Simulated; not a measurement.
# The substitutional impurity Sb_O in CaO (Fm-3m) at charge +1, part 2 of 2

How does the lattice of CaO (Fm-3m) respond to Sb_O at charge +1, and which states lie at the filling edge? The model is a cell of 54 host atoms with 1 O taken out and 1 Sb put in.

Plane-wave PAW DFT, r2SCAN; relaxation and single points of a defect supercell at fixed charge in a uniform background.

So far: The starting structure; Geometry, r2SCAN.

## 2. Geometry, r2SCAN (continued)

Level of this step: plane-wave PAW DFT, r2SCAN; relaxation of all atoms of a defect supercell at fixed charge in a uniform background; PAW set soft_1.

The steps of the relaxation:

| step | energy less that of the first step (eV) | largest force component (eV/Å) |
| --- | --- | --- |
| 1 | 0.0000 | 7.8205 |
| 2 | -5.0970 | 2.4866 |
| 3 | -6.1718 | 0.2956 |
| 4 | -6.2315 | 0.1219 |
| 5 | -6.2494 | 0.0560 |
| 6 | -6.2542 | 0.0341 |
| 7 | -6.2505 | 0.0631 |
| 8 | -6.2552 | 0.0118 |

Relaxation step 7 was tried and not accepted.

The atoms that moved most (Å, from the sites as typed, ahead of the random displacement, the mean shift of all atoms taken out):

| atom | dx | dy | dz | length |
| --- | --- | --- | --- | --- |
| Ca33 | -0.027 | -0.315 | -0.025 | 0.317 |
| Ca35 | 0.315 | 0.025 | 0.026 | 0.317 |
| Ca51 | 0.024 | 0.025 | 0.314 | 0.316 |
| Ca45 | -0.313 | -0.027 | -0.026 | 0.316 |
| Ca29 | -0.028 | -0.027 | -0.313 | 0.315 |
| Ca47 | 0.026 | 0.313 | 0.026 | 0.315 |
| O18 | 0.078 | -0.003 | -0.004 | 0.078 |
| O14 | 0.004 | -0.077 | 0.003 | 0.077 |

The largest force component ends at 0.0118 eV/Å, within the tolerance of 0.02 eV/Å. The energy fell by 6.26 eV, counted from the randomly displaced start.

Neighbours of Sb28 at the end:

| atom | distance (Å) |
| --- | --- |
| Ca35 | 2.711 |
| Ca51 | 2.711 |
| Ca29 | 2.711 |
| Ca33 | 2.712 |
| Ca47 | 2.712 |
| Ca45 | 2.713 |
| O16 | 3.394 |
| O32 | 3.394 |
| O12 | 3.394 |
| O44 | 3.395 |
| O40 | 3.397 |
| O24 | 3.398 |
| O10 | 3.447 |
| O34 | 3.448 |
| O46 | 3.449 |
| O26 | 3.449 |

## 3. Single point

The relaxed structure is kept and the sampling changed to a 2×2×2 shifted mesh. This run also reports how far each state near the gap is spread, and the spin density at the nuclei.

The sampling is now a 2×2×2 shifted mesh.

qp1_M2.point/input.yaml

```yaml
crystal:
  checkpoint: "../qp1_M2.relax.run"
  host: checkpoint
total_charge: 1
basis:
  ecutwfc: 500
  xc_grid: 2
hamiltonian:
  xc: r2scan
  pseudopotentials: { kind: paw, paw: { folder: soft_1 } }
kpoints:
  mp_grid: { grid: [2, 2, 2], shift: [0.5, 0.5, 0.5] }
magnetization:
  spin_polarized: true
  initial_magnetization: 2
  spin_locking: { lock_magnetization: hard }
scf:
  occupations: { method: fermi_dirac, width: 0.01 }
  max_iter: 60
output:
  forces: true
  eigenvalues: true
  charged_corrections:
    epsilon: 3.85
    static_epsilon: 16.67
    defect_position: [0.5, 0.5, 0.5]
  eigenstates: { localisation: true }
  populations: true
  efg: {}
  band_densities: [{ bands: [v1, v1] }, { bands: [c1, c1] }]
  write_density: true
  write_potential: true
  volumetric_format: npy
checkpoint:
  read: "../qp1_M2.relax.run"
  write: "../qp1_M2.point.run"
  compress: false
  write_wavefunctions: false
  write_every: 100000
```

Run with:

```
dft run input.yaml --threads 4 --pin off --max-ram 15073MiB --backend cpu --events-out ev --progress --plain --runs-dir out
```

Numbers of over 12 decimals in the logs are rounded to 6 here.

The program printed:

```text
[...]
crystal.checkpoint: the structure is that of <dir>, a `relax` run, at its step 8: its result, under r2scan at a charge of 1 e; 54 atoms read, 0 with a starting moment; crystal.structure_sha256 for this input is
Sb: output.efg is read without spin–orbit coupling, which moves field gradients at and beside such atoms by some per cent and up to a factor of two; PAW files take it under magnetization.noncollinear and magnetization.spin_orbit
[...]
Crystal: 54 atoms, lattice volume = 744.345 Å³
Basis set: ecut = 500 eV, 18883 PW (Γ), exchange–correlation on 150×150×150 points (8 copies of the dense FFT grid, shifted against one another)
Bands: 275, of which v1, the nominal top of the filled ones, is band 220 counted from 1 (219 counted from 0)
Symmetry: 1 space group operations
[...]
k-points: 4 of 8 (time reversal used)
[...]
Stability of the state it starts from, as read at its close in the collinear treatment: not read, because the mixer in use, unlike msr1, does not test its closes by its own steps (another_mixer); its run was given moments
Starting moments: Σ|m| = 2 μB on 54 of 54 sites; this step starts from the density that it was given
[...]
SCF iter  13: F=-70571.896490 eV  HF=-70571.896490 eV  |F-HF|=3.49e-10  |Δ(HF+E_count)|=   9.42e-9  Δρ=4.04e-7 (↑1.50e-7 ↓4.04e-7)  dr2=1.88e-9  dr2_τ=1.78e-11  dr2_m=2.75e-10  M=2.000 μB ∫|m|=2.171 μB  ethr=1.16e-12  ⟨swp⟩=7.5  Hψ=12100  notcnv=0
SCF 1 converged in 13 iterations: F = -70571.896490 eV  dr2 = 1.88e-9
[...]
this state was not tested for a lower state beside it, because the mixer in use, unlike msr1, does not test its closes by its own steps (another_mixer; see scf.mixing.algorithm and scf.lower_state_search)
SCF converged after 13 iterations
Magnetization: 2.0000 μB (221.0000 up, 219.0000 down)
Absolute magnetization: 2.1818 μB (∫|ρ↑−ρ↓|, with the PAW one-centre terms)
[...]
Per-site moments (μB) at R_I (Å): [(0.00173773, 0.956909), (0.000346706, 0.984645), (0.00129786, 0.983769), [... 51 left out ...]
Free energy (F): -70571.896490 eV
[...]
Internal energy: -70571.896490 eV  (E = F + TS)
E sigma→0 (E₀):  -70571.896490 eV
Fermi energy:    9.457403 (↑ 10.561777, ↓ 9.457403) eV
[...]
--- Forces (eV/Å), atoms counted from 1 ---
  atom   1  Ca     0.00203836    -0.00384957    -0.00490999
  atom   2  O      0.00347207     0.00417314     0.00529185
  [... 13 atoms left out ...]
  atom  16  O     -0.02609976     0.02212916    -0.00546871
  [... 11 atoms left out ...]
  atom  28  Sb    -0.00236601     0.00275933     0.00062234
  atom  29  Ca     0.02685739     0.02541338    -0.01536623
  [... 2 atoms left out ...]
  atom  32  O      0.00215426     0.02037938    -0.02353306
  atom  33  Ca     0.02364361    -0.00408974     0.01519247
  [... 1 atom left out ...]
  atom  35  Ca     0.01952247    -0.01164567    -0.01931757
  [... 8 atoms left out ...]
  atom  44  O      0.01614656    -0.00376152    -0.02488841
  atom  45  Ca    -0.01128306     0.02537968     0.01921245
  [... 1 atom left out ...]
  atom  47  Ca    -0.01648642     0.02656915    -0.01777095
  [... 3 atoms left out ...]
  atom  51  Ca    -0.00940449    -0.01213119     0.01694855
  [... 3 atoms left out ...]
  max |Σ_I F_I| component: 5.28e-2 eV/Å
--- PAW observables at the nuclei: V_zz in 10²¹ V/m², potentials from the cell's mean, atoms counted from 1 ---
  [... 30 lines on atoms farther from the defect left out ...]
  atom  16  O  V_zz =    -0.949411   η = 0.6978   by run symmetry: allowed
            electrostatic potential = -625.171492 V   contact ρ = 2155.415191 e/Å³   contact ρ_s (e/Å³): all electrons +0.172552, valence +0.254359
  [... 22 lines on atoms farther from the defect left out ...]
  atom  28  Sb V_zz =   -79.336398   η = 0.0004   by run symmetry: allowed
[...]
atom  29  Ca V_zz =    -2.691341   η = 0.0136   by run symmetry: allowed
[...]
atom  32  O  V_zz =    -0.944468   η = 0.6981   by run symmetry: allowed
[...]
atom  33  Ca V_zz =    -2.730008   η = 0.0156   by run symmetry: allowed
[...]
atom  35  Ca V_zz =    -2.745330   η = 0.0119   by run symmetry: allowed
[...]
atom  44  O  V_zz =    -0.933478   η = 0.7067   by run symmetry: allowed
[...]
atom  45  Ca V_zz =    -2.745486   η = 0.0111   by run symmetry: allowed
[...]
atom  47  Ca V_zz =    -2.692267   η = 0.0107   by run symmetry: allowed
[...]
atom  51  Ca V_zz =    -2.675577   η = 0.0136   by run symmetry: allowed
[...]
--- Charged-cell corrections in eV (Makov–Payne, q = +1.000 e, ε = 3.850 of the electrons, 16.670 with the ions) ---
[...]
E_corr1          = +0.595995  (monopole, q²α_M/2εL)
  F Makov-Payne    = n/a  (the rows are of the electrons' constant alone; dft place-levels tells what screens the charge)
[...]
--- Band table (eV; the first three rows and the last of 8) ---
[...]
[... further k-points left out ...]
--- Löwdin populations: 54 sites ---
  site symbol       q [e]    m [muB]
     0     Ca      8.3180     0.0005
     1      O      7.3619     0.0004
  [... 13 atoms left out ...]
    15      O      7.3385     0.0482
  [... 11 atoms left out ...]
    27     Sb     15.8525     1.4953
    28     Ca      8.3221     0.0055
  [... 2 atoms left out ...]
    31      O      7.3386     0.0481
    32     Ca      8.3221     0.0054
  [... 1 atom left out ...]
    34     Ca      8.3223     0.0053
  [... 8 atoms left out ...]
    43      O      7.3387     0.0478
    44     Ca      8.3223     0.0053
  [... 1 atom left out ...]
    46     Ca      8.3223     0.0054
  [... 3 atoms left out ...]
    50     Ca      8.3221     0.0055
  [... 3 atoms left out ...]
  spilling = 0.018139 (of n_electrons = 440.000000)
--- Band densities, each state counted as filled ---
  window                                       electrons  max residual (eV)  cut levels
  bands: [v1, v1]                    1.000000 + 1.000000             2.3e-4           0
  bands: [c1, c1]                    1.000000 + 1.000000             2.4e-4           0
```

Wall time 5.4 min (4 threads of Arm Neoverse V2, shared host); peak memory 5.4 GiB.

In the SCF lines HF is the Harris–Foulkes energy and dr2 the Hartree energy of the density residual, in eV; the loop may stop once dr2 is under the threshold and the program's other checks hold. Hψ counts applications of the Hamiltonian.

Under r2SCAN at a 2×2×2 shifted mesh the largest force component on this structure is 0.03 eV/Å.

States next to the filling edge at the first k-point, on the run's own zero (eigenstates.tsv). The participation number counts the atoms that a state is spread over, of 54; bands count from 0.

| spin | band | energy (eV) | occupation | participation | largest share on | share |
| --- | --- | --- | --- | --- | --- | --- |
| down | 213 | 7.494 | 1.00 | 20.8 | O36 | 0.09 |
| down | 214 | 7.494 | 1.00 | 20.9 | O54 | 0.08 |
| down | 215 | 7.603 | 1.00 | 21.1 | O48 | 0.07 |
| down | 216 | 7.716 | 1.00 | 20.5 | O52 | 0.07 |
| down | 217 | 7.717 | 1.00 | 20.5 | O20 | 0.07 |
| down | 218 | 9.210 | 1.00 | 4.0 | Sb28 | 0.48 |
| down | 219 | 9.866 | 0.00 | 3.8 | Sb28 | 0.50 |
| down | 220 | 9.868 | 0.00 | 3.8 | Sb28 | 0.50 |
| down | 221 | 12.438 | 0.00 | 45.1 | Ca29 | 0.04 |
| down | 222 | 12.438 | 0.00 | 45.1 | Ca45 | 0.03 |
| down | 223 | 12.576 | 0.00 | 45.0 | Ca29 | 0.03 |
| up | 215 | 7.588 | 1.00 | 20.3 | O54 | 0.07 |
| up | 216 | 7.685 | 1.00 | 19.4 | O52 | 0.08 |
| up | 217 | 7.686 | 1.00 | 19.4 | O20 | 0.07 |
| up | 218 | 8.512 | 1.00 | 5.7 | Sb28 | 0.39 |
| up | 219 | 8.513 | 1.00 | 5.7 | Sb28 | 0.39 |
| up | 220 | 8.899 | 1.00 | 4.3 | Sb28 | 0.47 |
| up | 221 | 12.404 | 0.00 | 45.6 | Ca45 | 0.03 |
| up | 222 | 12.405 | 0.00 | 45.6 | Ca29 | 0.03 |
| up | 223 | 12.555 | 0.00 | 44.4 | Ca29 | 0.03 |
| up | 224 | 12.845 | 0.00 | 43.8 | Ca29 | 0.04 |
| up | 225 | 12.846 | 0.00 | 43.8 | Ca45 | 0.04 |

Under r2SCAN at the first k-point of a 2×2×2 shifted mesh, the highest filled state is spin down, spread over 4 of 54 atoms, and the lowest empty one, 0.66 eV above it, is spin down, spread over 4 of 54 atoms.

Löwdin populations of the atoms near the centre, and their excess over far atoms of the same element, which can also hold differences between inequivalent host sites (the log counts sites from 0):

| atom | distance from the centre (Å) | electrons | excess |
| --- | --- | --- | --- |
| Sb28 | 0.01 | 15.852 | - |
| Ca51 | 2.71 | 8.322 | -0.008 |
| Ca33 | 2.71 | 8.322 | -0.008 |
| Ca45 | 2.71 | 8.322 | -0.008 |
| Ca35 | 2.71 | 8.322 | -0.008 |
| Ca47 | 2.71 | 8.322 | -0.008 |
| Ca29 | 2.72 | 8.322 | -0.008 |
| O32 | 3.39 | 7.339 | -0.025 |

The largest moments in the atoms' spheres: Sb28 0.62, O16 0.05, O12 0.05, O32 0.05, O44 0.05, O40 0.05 μB.

Contact couplings A = (2/3) μ0 ge μB gN μN ρs / (2S h), for each element's most abundant magnetic isotope:

| atom | isotope | distance from the centre (Å) | contact spin density (e/Å³) | A (MHz) |
| --- | --- | --- | --- | --- |
| Sb28 | 121Sb | 0.01 | -2.86 | -227.9 |
| O16 | 17O | 3.39 | 0.173 | -7.8 |
| O12 | 17O | 3.40 | 0.172 | -7.7 |
| O32 | 17O | 3.39 | 0.172 | -7.7 |
| O44 | 17O | 3.39 | 0.171 | -7.7 |
| O40 | 17O | 3.40 | 0.171 | -7.7 |
| O24 | 17O | 3.40 | 0.171 | -7.7 |
| Ca29 | 43Ca | 2.72 | 0.303 | -6.8 |
| Ca51 | 43Ca | 2.71 | 0.302 | -6.7 |
| Ca47 | 43Ca | 2.71 | 0.297 | -6.6 |

Spin density in the ac plane at fractional y = 0.500, through the centre, with atoms of O and Sb within 0.45 Å of it.

Ten even steps from '_' (0.00 e/Å³) to '@' (0.14 e/Å³), each cell a mean:
```
__________________________________________________________
______..__________________________________________________
____..----__________________..____________________________
______..====..______________....__________________________
________..##++..____________....__________________________
__________..::____________________________________________
____________________......________________________________
__________________..------::______________________________
________________..--++####++::____________________________
________________..--**@@@@++--..__________________________
__________________::++##++==--____________________________
______....::..______::--::==%%==..::..________......______
________......________..____--**--++==::______....________
____________________________..--++%%%%==..________________
____________________________..==##@@%%++::________________
______________________________::==++++--..________________
________________________________..::::..__________________
__________________________________________________________
____________________________..______________::++::________
____________________________....____________::**++..______
____________________________....________________::==..____
__________________________________________________::..____
__________________________________________________________
__________________________________________________________
```
Columns run along a (10.2 Å), rows up along c (10.2 Å). Atoms in or near the plane, at fractional coordinates: O at (0.17, 0.17), O at (0.16, 0.50), O at (0.17, 0.83), O at (0.50, 0.16), Sb at (0.50, 0.50), O at (0.50, 0.84), O at (0.83, 0.17), O at (0.84, 0.50), O at (0.83, 0.84).

Electrostatic potential energy in the ac plane at fractional y = 0.500, through the centre, with atoms of O and Sb within 0.45 Å of it. With pseudopotentials it is smooth inside the atoms' cores, unlike the true potential.

Ten even steps from '0' (-30 eV) to '9' (13 eV), each cell a mean:
```
99999999999999999999999999999
99999999999998899999999899999
99832589999972259999995237999
99930049999981005999995002799
99972027999996213999998401599
99998669999999877999999975899
99999999999999999999999999999
99999999999999999999999999999
99999999998877899999999999999
99989999998632468999999899999
99832599998510015899996237999
99820059999610001589996101799
99971028999851000379999510499
99998669999985200378999975799
99999999999999765689999999999
99999999999999998899999999999
99999999999999999999999999999
99999999999999999999999899999
99832589999973479999995237999
99930049999971016999995002799
99972027999995103999998400599
99998668999999756999999975799
99999999999999999999999999999
99999999999999999999999999999
```
Columns run along a (10.2 Å; values clipped at the 3rd and 97th percentile), rows up along c (10.2 Å). Atoms in or near the plane, at fractional coordinates: O at (0.17, 0.17), O at (0.16, 0.50), O at (0.17, 0.83), O at (0.50, 0.16), Sb at (0.50, 0.50), O at (0.50, 0.84), O at (0.83, 0.17), O at (0.84, 0.50), O at (0.83, 0.84).

Valence density in the ac plane at fractional y = 0.500, through the centre, with atoms of O and Sb within 0.45 Å of it. It is the smooth field of the valence electrons, not physical close to the nuclei.

Ten steps, logarithmic in the rise over the least value, from '_' (0 e/Å³) to '@' (13 e/Å³), each cell a mean:
```
____......____________........____________......__________
__..------::..________::--====::..______..::--==--..______
__::==**##**--..______::++####**--..____..--++##**==::____
__..--**%%%%**--..____..==##%%%%++::______::++%%%%##==::__
____::==##%%##==::______::++####**--..____..--**%%##++--..
______..==++++==::________::==++==--..______..--++++==::..
________..::::::..__________....::....__________..::::..__
______________________......______________________________
____....____________..::::::::..__________......__________
__..--==--::..______..--==++==--::..______::--==--..______
__::==**##++--..____::--**%%%%**==::..__..--++****++::____
__..==##%%%%**--..__..--++%%@@@@**--::..__::++##%%##++::__
____::++##%%**==..__..::==##@@@@##==::..__..--**####**--..
______::==++++--..____..::--++****==::..____..::==++==--..
________..::::::..______....::----::::..________..::::....
____________________________..........____________________
____......______________....______________......__________
__..------::..________..------..________..::------..______
__::==**##**--..______::==****++::______..--++****==::____
__..--**%%%%**--..____::==##%%##++::______::++%%%%##==::__
____::==##%%##==::____..--**%%%%**--..____..--**%%##++--..
______::==++++==::______..--++**++--..______..--++++==::..
________..::::::..__________..::::::..__________..::::..__
__________________________________________________________
```
Columns run along a (10.2 Å), rows up along c (10.2 Å). Atoms in or near the plane, at fractional coordinates: O at (0.17, 0.17), O at (0.16, 0.50), O at (0.17, 0.83), O at (0.50, 0.16), Sb at (0.50, 0.50), O at (0.50, 0.84), O at (0.83, 0.17), O at (0.84, 0.50), O at (0.83, 0.84).

From the caveats of place-levels on the r2SCAN run of this state at a 2×2×2 shifted mesh, each cut to its opening words:

- charge +1 (2 μB): it parts from the run at its places by a charge that spreads by about 1.7 Å along one vector (1.4 Å or more is wide), by its potential at epsilon 3.85, taken [...]
- charge +1 (2 μB): its alignment with the host at atomic sites is doubtful: the cell is too small to show whether the defect's potential has decayed: take a larger one
- charge +1 (2 μB): flagged: stability check not made

## 4. Outcome

* charge: +1
* total moment: 2.00 μB, locked in the input
* energy gained in the first finished relaxation of this state as set up: 6.26 eV, from the randomly displaced start
* largest displacement from the ideal sites: 0.32 Å
* neighbours of Sb28: Ca 2.71, Ca 2.71, Ca 2.71, Ca 2.71, Ca 2.71, Ca 2.71 Å
* correction by place-levels, image charge and alignment (r2SCAN): 0.60 eV
* move of Sb28 off its site: 0.00 Å
* highest filled state at the first k-point: spin down, spread over 4 of 54 atoms
* lowest empty state at the first k-point: 0.66 eV above it, spin down, spread over 4 of 54 atoms
* largest contact hyperfine coupling: -228 MHz (121Sb, Sb28)

What this shows: At charge +1 the cell relaxes by 6.26 eV from its start (a figure that depends in part on that start) in its first finished relaxation; after the last one (r2SCAN) atoms stand up to 0.32 Å from the ideal sites; at the first k-point the highest filled state is spread over 4 of 54 atoms and the lowest empty one lies 0.66 eV above it. place-levels (r2SCAN) holds charge +1 at 2 μB (lowest) and 0 μB (0.55 eV over the lowest), and puts (+1/0) at 1.61 eV above the valence top, with a gap of 4.20 eV. The energy fell by 6.255 eV from the randomly displaced start; against the sites as typed, Ca33 ends farthest off, by 0.32 Å, once the mean shift is taken out. Against a neutral run at the same places, place-levels reads the difference in charge as wide (1.66 Å where it is widest against the cell, wide from 1.44 Å); the carrier so read can be that of either run. What this leaves open: r2SCAN makes the gap too small and tends to spread out bound carriers; spin–orbit coupling, which can matter with heavy atoms, is left out.

[Logs are printed without paths, hosts, clocks, repeated set-up lines and the standing remarks that a program may print on its own settings, such as how far it seeks lower states.]

[Hosts, paths, dates, database ids (printed as entryN), source tags and the programs' standing remarks are cut or masked in the printed files.]

[A defect's name tells the site on which it was built; relaxed atoms can leave that site.]

[For some hosts the program warned that the k-mesh of the response run may be too coarse for force constants and the static dielectric constant; such warnings are not shown here.]
